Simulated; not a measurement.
# Ba_Al (0) in a 72-atom cell of AlN (P6_3mc), part 2 of 2

Wanted: the geometry of Ba_Al at charge 0 in AlN (P6_3mc), and the states that it brings. We take a cell of 72 host atoms with 1 Al taken out and 1 Ba put in.

Plane-wave PAW DFT, r2SCAN; relaxation and single points of a defect supercell.

So far: The starting structure; Geometry, r2SCAN.

### Step 2. Geometry, r2SCAN (continued)

Level of this step: plane-wave PAW DFT, r2SCAN; relaxation of all atoms of a defect supercell; PAW set soft_1.

Relaxation path:

| step | energy less that of the first step (eV) | largest force component (eV/Å) |
| --- | --- | --- |
| 1 | 0.0000 | 15.1776 |
| 2 | -8.7777 | 7.8071 |
| 3 | -12.7448 | 3.1396 |
| 4 | -13.9874 | 0.5105 |
| 5 | -14.0607 | 0.3716 |
| 6 | -14.1066 | 0.1452 |
| 7 | -14.1139 | 0.0993 |
| 8 | -14.0711 | 0.4026 |
| 9 | -14.1180 | 0.1159 |
| 10 | -14.1206 | 0.0401 |
| 11 | -14.1210 | 0.0153 |

Relaxation step 8 was tried and not accepted.

The atoms that moved most (Å, from the sites as typed, ahead of the random displacement, the mean shift of all atoms taken out):

| atom | dx | dy | dz | length |
| --- | --- | --- | --- | --- |
| N40 | 0.005 | -0.016 | 0.683 | 0.684 |
| N43 | -0.002 | 0.464 | -0.245 | 0.525 |
| N11 | -0.270 | -0.159 | -0.181 | 0.361 |
| N35 | 0.252 | -0.159 | -0.165 | 0.341 |
| Ba34 | -0.003 | 0.142 | 0.171 | 0.223 |
| Al41 | -0.001 | 0.053 | -0.198 | 0.205 |
| Al45 | 0.001 | 0.054 | 0.184 | 0.192 |
| Al37 | 0.054 | -0.046 | 0.163 | 0.177 |

The largest force component ends at 0.0153 eV/Å, within the tolerance of 0.02 eV/Å. The energy fell by 14.12 eV, counted from the randomly displaced start.

Neighbours of Ba34 at the end:

| atom | distance (Å) |
| --- | --- |
| N43 | 2.342 |
| N35 | 2.359 |
| N11 | 2.373 |
| N40 | 2.417 |
| Al45 | 3.028 |
| Al42 | 3.082 |
| Al66 | 3.082 |
| Al13 | 3.145 |
| Al37 | 3.150 |
| Al58 | 3.153 |
| Al10 | 3.153 |

### Step 3. Single point

The relaxed structure is kept and the sampling changed to a 2×2×2 shifted mesh. This run also reports how far each state near the gap is spread, and the spin density at the nuclei.

The sampling is now a 2×2×2 shifted mesh.

q0_M1.point/input.yaml

```yaml
crystal:
  checkpoint: "../q0_M1.relax.run"
  host: checkpoint
basis:
  ecutwfc: 500
  xc_grid: 2
hamiltonian:
  xc: r2scan
  pseudopotentials: { kind: paw, paw: { folder: soft_1 } }
kpoints:
  mp_grid: { grid: [2, 2, 2], shift: [0.5, 0.5, 0.5] }
magnetization:
  spin_polarized: true
  initial_magnetization: 1
  spin_locking: { lock_magnetization: hard }
scf:
  occupations: { method: fermi_dirac, width: 0.01 }
  max_iter: 100
output:
  forces: true
  eigenvalues: true
  charged_corrections:
    epsilon: [4.49, 4.49, 4.72]
    static_epsilon: [8.15, 8.15, 9.65]
    defect_position: [0.444444, 0.555556, 0.499602]
  eigenstates: { localisation: true }
  populations: true
  efg: {}
  band_densities: [{ bands: [v1, v1] }, { bands: [c1, c1] }]
  write_density: true
  write_potential: true
  volumetric_format: npy
checkpoint:
  read: "../q0_M1.relax.run"
  write: "../q0_M1.point.run"
  compress: false
  write_wavefunctions: false
  write_every: 100000
```

On the command line:

```console
$ dft run input.yaml --threads 4 --pin off --max-ram 7536MiB --backend cpu --events-out ev --progress --plain --runs-dir out
```

Numbers of over 12 decimals in the logs are rounded to 6 here.

The log of the run:

```text
[...]
crystal.checkpoint: the structure is that of <dir>, a `relax` run, at its step 11: its result, under r2scan at a charge of 0 e; 72 atoms read, 0 with a starting moment; crystal.structure_sha256 for this input is
Ba: output.efg is read without spin–orbit coupling, which moves field gradients at and beside such atoms by some per cent and up to a factor of two; PAW files take it under magnetization.noncollinear and magnetization.spin_orbit
[...]
Crystal: 72 atoms, lattice volume = 748.907 Å³
Basis set: ecut = 500 eV, 18913 PW (Γ), exchange–correlation on 144×144×150 points (8 copies of the dense FFT grid, shifted against one another)
Bands: 220, of which v1, the nominal top of the filled ones, is band 148 counted from 1 (147 counted from 0)
Symmetry: 1 space group operations
[...]
k-points: 4 of 8 (time reversal used)
[...]
Stability of the state it starts from, as read at its close in the collinear treatment: not read, because the mixer in use, unlike msr1, does not test its closes by its own steps (another_mixer); its run was given moments
Starting moments: Σ|m| = 1 μB on 72 of 72 sites; this step starts from the density that it was given
[...]
SCF iter  11: F=-38841.602744 eV  HF=-38841.602744 eV  |F-HF|=1.49e-8  |Δ(HF+E_count)|=   2.02e-8  Δρ=9.90e-7 (↑8.81e-7 ↓9.90e-7)  dr2=1.62e-8  dr2_τ=2.15e-10  dr2_m=1.04e-9  M=1.000 μB ∫|m|=1.140 μB  ethr=2.85e-11  ⟨swp⟩=7.2  Hψ=8332  notcnv=0
SCF 1 converged in 11 iterations: F = -38841.602744 eV  dr2 = 1.62e-8
[...]
this state was not tested for a lower state beside it, because the mixer in use, unlike msr1, does not test its closes by its own steps (another_mixer; see scf.mixing.algorithm and scf.lower_state_search)
SCF converged after 11 iterations
Magnetization: 1.0000 μB (148.0000 up, 147.0000 down)
Absolute magnetization: 1.1422 μB (∫|ρ↑−ρ↓|, with the PAW one-centre terms)
[...]
Per-site moments (μB) at R_I (Å): [(2.3021906473985455e-5, 0.771043), (0.00140247, 0.752380), (0.000401471, 0.778269), [... 69 left out ...]
Free energy (F): -38841.602744 eV
[...]
Internal energy: -38841.602744 eV  (E = F + TS)
E sigma→0 (E₀):  -38841.602744 eV
Fermi energy:    8.390486 (↑ 10.439091, ↓ 8.390485) eV
[...]
--- Forces (eV/Å), atoms counted from 1 ---
  atom   1  Al     0.00228905    -0.01215049    -0.01669225
  atom   2  Al    -0.11356018     0.08753894    -0.07584631
  [... 7 atoms left out ...]
  atom  10  Al     0.01312897    -0.02142093    -0.02153055
  atom  11  N      0.08145163    -0.17125661     0.20542559
  [... 14 atoms left out ...]
  atom  26  Al    -0.07167262     0.00401775    -0.01265462
  [... 7 atoms left out ...]
  atom  34  Ba    -0.13051011     0.14869857    -0.35127838
  atom  35  N      0.09152548    -0.08983994     0.03129375
  atom  36  N     -0.02976410     0.04655540     0.02039447
  [... 3 atoms left out ...]
  atom  40  N     -0.06419475     0.00948127     0.07671863
  [... 2 atoms left out ...]
  atom  43  N      0.07329340     0.05779299     0.10765052
  [... 14 atoms left out ...]
  atom  58  Al     0.01170654     0.02741391    -0.01412244
  [... 14 atoms left out ...]
  max |Σ_I F_I| component: 2.17e-2 eV/Å
--- PAW observables at the nuclei: V_zz in 10²¹ V/m², potentials from the cell's mean, atoms counted from 1 ---
  [... 2 lines on atoms farther from the defect left out ...]
  atom   2  Al V_zz =    -1.584830   η = 0.8004   by run symmetry: allowed
            electrostatic potential = -1231.681179 V   contact ρ = 10108.365078 e/Å³   contact ρ_s (e/Å³): all electrons +0.016760, valence +0.013111
  [... 14 lines on atoms farther from the defect left out ...]
  atom  10  Al V_zz =    +1.824373   η = 0.1931   by run symmetry: allowed
[...]
atom  11  N  V_zz =    -2.295515   η = 0.1523   by run symmetry: allowed
[...]
atom  26  Al V_zz =    -1.564848   η = 0.9781   by run symmetry: allowed
[...]
atom  34  Ba V_zz =   -16.231625   η = 0.6972   by run symmetry: allowed
[...]
atom  35  N  V_zz =    -2.556512   η = 0.1095   by run symmetry: allowed
[...]
atom  36  N  V_zz =    +0.495613   η = 0.3311   by run symmetry: allowed
[...]
atom  40  N  V_zz =    -2.232889   η = 0.1847   by run symmetry: allowed
[...]
atom  43  N  V_zz =    +6.758216   η = 0.0117   by run symmetry: allowed
[...]
atom  58  Al V_zz =    +1.851894   η = 0.1926   by run symmetry: allowed
[...]
--- Band table (eV; the first three rows and the last of 8) ---
[...]
[... further k-points left out ...]
--- Löwdin populations: 72 sites ---
  site symbol       q [e]    m [muB]
     0     Al      1.8580     0.0000
     1     Al      1.9110    -0.0019
  [... 7 atoms left out ...]
     9     Al      1.9169    -0.0009
    10      N      6.1876     0.0611
  [... 14 atoms left out ...]
    25     Al      1.9080    -0.0011
  [... 7 atoms left out ...]
    33     Ba      7.8021     0.0552
    34      N      6.1985     0.0461
    35      N      6.0515     0.0115
  [... 3 atoms left out ...]
    39      N      6.1503     0.0617
  [... 2 atoms left out ...]
    42      N      5.9275     0.6464
  [... 14 atoms left out ...]
    57     Al      1.9161    -0.0005
  [... 14 atoms left out ...]
  spilling = 0.009385 (of n_electrons = 295.000000)
--- Band densities, each state counted as filled ---
  window                                       electrons  max residual (eV)  cut levels
  bands: [v1, v1]                    1.000000 + 1.000000             2.2e-4           0
  bands: [c1, c1]                    1.000000 + 1.000000             2.4e-4           0
```

Run time: 4 min. Hardware: 4 threads of Arm Neoverse V1, shared host; peak memory 4.6 GiB; 15 min of CPU time.

In the SCF lines HF is the Harris–Foulkes energy and dr2 the Hartree energy of the density residual, in eV; the loop may stop once dr2 is under the threshold and the program's other checks hold. Hψ counts applications of the Hamiltonian.

Under r2SCAN at a 2×2×2 shifted mesh the largest force component on this structure is 0.35 eV/Å, so it isn't at rest in these settings.

States next to the filling edge at the first k-point, on the run's own zero (eigenstates.tsv). The participation number counts the atoms that a state is spread over, of 72; bands count from 0.

| spin | band | energy (eV) | occupation | participation | largest share on | share |
| --- | --- | --- | --- | --- | --- | --- |
| down | 141 | 6.946 | 1.00 | 33.5 | N11 | 0.08 |
| down | 142 | 7.000 | 1.00 | 34.5 | N39 | 0.07 |
| down | 143 | 7.099 | 1.00 | 28.4 | N36 | 0.10 |
| down | 144 | 7.741 | 1.00 | 9.5 | N40 | 0.20 |
| down | 145 | 7.842 | 1.00 | 8.7 | N40 | 0.23 |
| down | 146 | 8.220 | 1.00 | 5.7 | N11 | 0.30 |
| down | 147 | 8.684 | 0.00 | 4.0 | N43 | 0.47 |
| down | 148 | 12.949 | 0.00 | 24.2 | Ba34 | 0.15 |
| down | 149 | 13.177 | 0.00 | 27.2 | Ba34 | 0.14 |
| down | 150 | 13.281 | 0.00 | 47.5 | Ba34 | 0.06 |
| down | 151 | 13.352 | 0.00 | 54.2 | Al18 | 0.04 |
| up | 142 | 6.938 | 1.00 | 32.3 | N11 | 0.08 |
| up | 143 | 6.984 | 1.00 | 33.2 | N39 | 0.06 |
| up | 144 | 7.130 | 1.00 | 24.7 | N36 | 0.10 |
| up | 145 | 7.715 | 1.00 | 9.1 | N40 | 0.24 |
| up | 146 | 7.879 | 1.00 | 8.7 | N35 | 0.23 |
| up | 147 | 8.122 | 1.00 | 6.0 | N11 | 0.32 |
| up | 148 | 12.932 | 0.00 | 23.4 | Ba34 | 0.16 |
| up | 149 | 13.142 | 0.00 | 26.0 | Ba34 | 0.15 |
| up | 150 | 13.264 | 0.00 | 45.3 | Ba34 | 0.08 |
| up | 151 | 13.341 | 0.00 | 53.9 | Al18 | 0.04 |
| up | 152 | 13.427 | 0.00 | 47.1 | Ba34 | 0.09 |

Under r2SCAN at the first k-point of a 2×2×2 shifted mesh, the highest filled state is spin down, spread over 6 of 72 atoms, and the lowest empty one, 0.46 eV above it, is spin down, spread over 4 of 72 atoms.

Valence electrons by atom (Löwdin), nearest atoms first, with the excess over far atoms of the same element, which can also hold differences between inequivalent host sites (the log counts sites from 0):

| atom | distance from the centre (Å) | electrons | excess |
| --- | --- | --- | --- |
| Ba34 | 0.22 | 7.802 | - |
| N35 | 2.22 | 6.198 | 0.124 |
| N11 | 2.25 | 6.188 | 0.113 |
| N43 | 2.41 | 5.928 | -0.147 |
| N40 | 2.58 | 6.150 | 0.076 |
| N36 | 3.10 | 6.052 | -0.023 |
| Al26 | 3.13 | 1.908 | 0.049 |
| Al58 | 3.13 | 1.916 | 0.057 |

The largest moments in the atoms' spheres: N43 0.46, N51 0.05, Ba34 0.05, N27 0.05, N40 0.04, N11 0.04 μB.

Isotropic hyperfine couplings from the contact spin densities (Fermi contact term with core polarisation, no dipolar part), the largest:

| atom | isotope | distance from the centre (Å) | contact spin density (e/Å³) | A (MHz) |
| --- | --- | --- | --- | --- |
| Ba34 | 137Ba | 0.22 | 2.70 | 200.1 |
| N43 | 14N | 2.41 | 0.616 | 29.5 |
| Al66 | 27Al | 3.19 | -0.137 | -23.7 |
| Al42 | 27Al | 3.20 | -0.135 | -23.3 |
| Al41 | 27Al | 3.26 | -0.0944 | -16.3 |
| Al26 | 27Al | 3.13 | 0.0245 | 4.2 |
| N51 | 14N | 4.79 | 0.0737 | 3.5 |
| N27 | 14N | 4.77 | 0.0715 | 3.4 |
| Al45 | 27Al | 3.25 | -0.0193 | -3.3 |
| Al2 | 27Al | 3.13 | 0.0168 | 2.9 |

Spin density in the ac plane at fractional y = 0.556, through the centre, with atoms of Al and N and Ba within 0.45 Å of it.

Ten even steps from '0' (-0.001 e/Å³) to '9' (0.069 e/Å³), each cell a mean:
```
00000000000000000000000000
00000000000000000000000000
00000000000000000000000000
00000000001220000000000000
00000000002861000000000000
00000000001640000000000000
00000000002971000000000000
00000000001220000000000000
00000000000000000000000000
00000000000000000000000000
00000000000110000000000000
00000000000000000000000000
00000000012332000000000000
00000000013542000000000000
00000000000110000000000000
00000000000000000000000000
00000000000000000000000000
00000000000000000000000000
00000000000100000000000000
00000000000000000000000000
00000000000000000000000000
00000000000000000000000000
00000000000000000000000000
00000000000000000000000000
```
Columns run along a (9.3 Å), rows up along c (10.0 Å). Atoms in or near the plane, at fractional coordinates: Al at (0.10, 0.50), N at (0.11, 0.19), Al at (0.11, 0.00), N at (0.11, 0.69), Ba at (0.45, 0.52), N at (0.44, 0.19), Al at (0.44, 0.99), N at (0.44, 0.76), Al at (0.78, 0.50), N at (0.78, 0.19), Al at (0.78, 0.00), N at (0.77, 0.69).

Valence density in the ac plane at fractional y = 0.556, through the centre, with atoms of Al and N and Ba within 0.45 Å of it. It is the smooth field of the valence electrons, not physical close to the nuclei.

Values in e/Å³, 13 rows by 16 columns, each cell a mean:
```
0.3 0.1 0.1 0.3 0.4 0.3 0.1 0.1 0.2 0.4 0.4 0.2 0.1 0.2 0.4 0.5
0.2 0.1 0.1 0.2 0.2 0.2 0.3 0.4 0.2 0.2 0.2 0.1 0.1 0.1 0.2 0.3
0.2 0.3 0.3 0.2 0.1 0.4 1.7 2.4 0.9 0.2 0.1 0.3 0.4 0.3 0.2 0.1
0.7 2.3 2.3 0.6 0.2 0.4 1.7 2.5 1.0 0.2 0.3 1.3 2.7 1.5 0.3 0.2
0.5 2.0 1.9 0.5 0.1 0.2 0.5 0.6 0.3 0.1 0.2 1.0 2.3 1.3 0.2 0.1
0.2 0.3 0.3 0.2 0.1 0.5 1.1 1.1 1.0 0.2 0.1 0.2 0.3 0.3 0.1 0.1
0.3 0.1 0.1 0.2 0.2 0.7 1.1 0.9 1.1 0.4 0.2 0.2 0.1 0.1 0.3 0.4
0.3 0.1 0.2 0.3 0.3 0.3 0.6 0.7 0.4 0.2 0.3 0.2 0.1 0.2 0.4 0.4
0.1 0.1 0.1 0.1 0.1 0.1 0.1 0.1 0.1 0.1 0.2 0.1 0.1 0.1 0.2 0.2
0.5 1.2 1.0 0.3 0.1 0.3 0.9 1.2 0.5 0.2 0.2 0.6 1.3 0.9 0.3 0.2
0.9 3.0 2.6 0.6 0.2 0.5 2.2 3.1 1.2 0.2 0.3 1.3 3.2 2.1 0.4 0.2
0.3 1.0 0.8 0.2 0.1 0.2 0.7 1.0 0.4 0.1 0.1 0.5 1.1 0.7 0.2 0.1
0.2 0.1 0.1 0.2 0.2 0.2 0.1 0.1 0.2 0.2 0.2 0.2 0.1 0.1 0.2 0.2
```
Columns run along a (9.3 Å), rows up along c (10.0 Å). Atoms in or near the plane, at fractional coordinates: Al at (0.10, 0.50), N at (0.11, 0.19), Al at (0.11, 0.00), N at (0.11, 0.69), Ba at (0.45, 0.52), N at (0.44, 0.19), Al at (0.44, 0.99), N at (0.44, 0.76), Al at (0.78, 0.50), N at (0.78, 0.19), Al at (0.78, 0.00), N at (0.77, 0.69).

Electrostatic potential energy in the ac plane at fractional y = 0.556, through the centre, with atoms of Al and N and Ba within 0.45 Å of it. With pseudopotentials it is smooth inside the atoms' cores, unlike the true potential.

Ten even steps from '0' (-40 eV) to '9' (11 eV), each cell a mean:
```
77897799977997799877986899
97667899986767899986668999
99889999998889999999899999
99999999999899999999999999
99999988896337988899999888
89778987883005887898789877
86214888895237988872038877
95003899999889999971027989
98547999998788999995469999
98778999874235899998789999
86776899840001689976767999
77997799730000589868996899
77997799851002699878986899
87667899986456899986668999
99889999999889999999889999
99999999999999999999999999
99999998999999988999999888
89779987899789987898789877
86115887884126887883137878
94004998983005998972017999
97447999997458999996359999
98778999999889999998778999
86776899986667999977877899
77997799977996899868996899
```
Columns run along a (9.3 Å; values clipped at the 3rd and 97th percentile), rows up along c (10.0 Å). Atoms in or near the plane, at fractional coordinates: Al at (0.10, 0.50), N at (0.11, 0.19), Al at (0.11, 0.00), N at (0.11, 0.69), Ba at (0.45, 0.52), N at (0.44, 0.19), Al at (0.44, 0.99), N at (0.44, 0.76), Al at (0.78, 0.50), N at (0.78, 0.19), Al at (0.78, 0.00), N at (0.77, 0.69).

From the caveats of place-levels on the r2SCAN run of this state at a 2×2×2 shifted mesh, each cut to its opening words:

- charge 0 (1 μB): the far atoms show a dipole or second moment of the defect's charge, for which the correction takes or leaves out 0.081 eV: further moments aren't read, and [...]
- charge 0 (1 μB): its displacements don't fall off away from the defect: farther atoms stand 0.038 Å off the host's places
- charge 0 (1 μB): flagged: stability check not made

### Step 4. What came out

| Quantity | Value |
| --- | --- |
| charge | 0 |
| total moment | 1.00 μB, locked in the input |
| energy gained in the first finished relaxation of this state as set up | 14.12 eV, from the randomly displaced start |
| largest displacement from the ideal sites | 0.68 Å |
| neighbours of Ba34 | N 2.34, N 2.36, N 2.37, N 2.42, Al 3.03, Al 3.08, Al 3.08 Å |
| move of Ba34 off its site | 0.22 Å |
| highest filled state at the first k-point | spin down, spread over 6 of 72 atoms |
| lowest empty state at the first k-point | 0.46 eV above it, spin down, spread over 4 of 72 atoms |
| largest moment in an atom's sphere | 0.46 μB on N43 |

In words: At charge 0 the cell relaxes by 14.12 eV from its start (a figure that depends in part on that start) in its first finished relaxation; after the last one (r2SCAN) atoms stand up to 0.68 Å from the ideal sites; at the first k-point the highest filled state is spread over 6 of 72 atoms and the lowest empty one lies 0.46 eV above it. place-levels (r2SCAN) holds charge 0 at 1 μB, and puts (+1/0) at 0.69 eV and (0/−1) at 1.33 eV above the valence top, with a gap of 4.88 eV. The energy fell by 14.121 eV from the randomly displaced start; against the sites as typed, N40 ends farthest off, by 0.68 Å, once the mean shift is taken out. Keep in mind: r2SCAN makes the gap too small and tends to spread out bound carriers; spin–orbit coupling, which can matter with heavy atoms, is left out; force components of up to 0.35 eV/Å remain in a run at the final settings.

[Logs are printed without paths, hosts, clocks, repeated set-up lines and the standing remarks that a program may print on its own settings, such as how far it seeks lower states.]

[Hosts, paths, dates, database ids (printed as entryN), source tags and the programs' standing remarks are cut or masked in the printed files.]

[A defect's name tells the site on which it was built; relaxed atoms can leave that site.]

[For some hosts the program warned that the k-mesh of the response run may be too coarse for force constants and the static dielectric constant; such warnings are not shown here.]
